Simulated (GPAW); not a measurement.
Planning a run of GPAW 26.7.0 on CuCl (Nantokite). The input:

```python
import json
import numpy as np
from gpaw.mpi import world
from gpaw.response.g0w0 import G0W0

gw = G0W0('full.gpw',
    filename='gw',
    kpts=[0],
    bands=(7, 11),
    ecut=175,
    nbands=207,
    integrate_gamma='WS',
    ppa=True)
gw.calculate()
res = {mode: {k: v for k, v in r.items() if k != 'sigma_eskwn'}
       for mode, r in gw.all_results.items()}

if world.rank == 0:
    with open('result.json', 'w') as f:
        json.dump(res, f, default=lambda x: x.tolist())
```

The database entry behind the starting cell differs from later determinations by our own check (0.1 to 0.3 % short, probably kX units), so it need not match the best structure at ambient conditions.

```sh
mpirun -n 8 gpaw python run.py
```

The stored states that it reads are on a 6×6×6 mesh. Symmetry: F-43m, No. 216, cubic system. The conventional cell has a = 5.406 Å, b = 5.406 Å, c = 5.406 Å, α = 90.00°, β = 90.00°, γ = 90.00°. Nearest to Cu lie 4 Cl at 2.34 Å. Cl has 4 Cu at 2.34 Å nearest. Farther neighbours and most contacts between anions are not listed.

Q: Estimate wall time and host memory on 8 MPI ranks of Intel Xeon Platinum 8488C (Sapphire Rapids), shared host.

It took 3 min; on shared hardware allow 91 s to 6 min. Peak host memory was 2.7 GiB.

The screening grows as filled bands × empty bands × pairs of k points, times the square of the screening basis for the matrix.

[Paths, hosts, dates, memory and timing lines, banners, echoed tables and standing remarks are left out of the program output.]

[Logs are printed without paths, hosts, clocks, repeated set-up lines and the standing remarks that a program may print on its own settings, such as how far it seeks lower states.]

[Runs of the session that timed out or met a known fault of the program may be left out.]

[Hosts, paths, dates, database ids (printed as entryN), source tags and the programs' standing remarks are cut or masked in the printed files.]
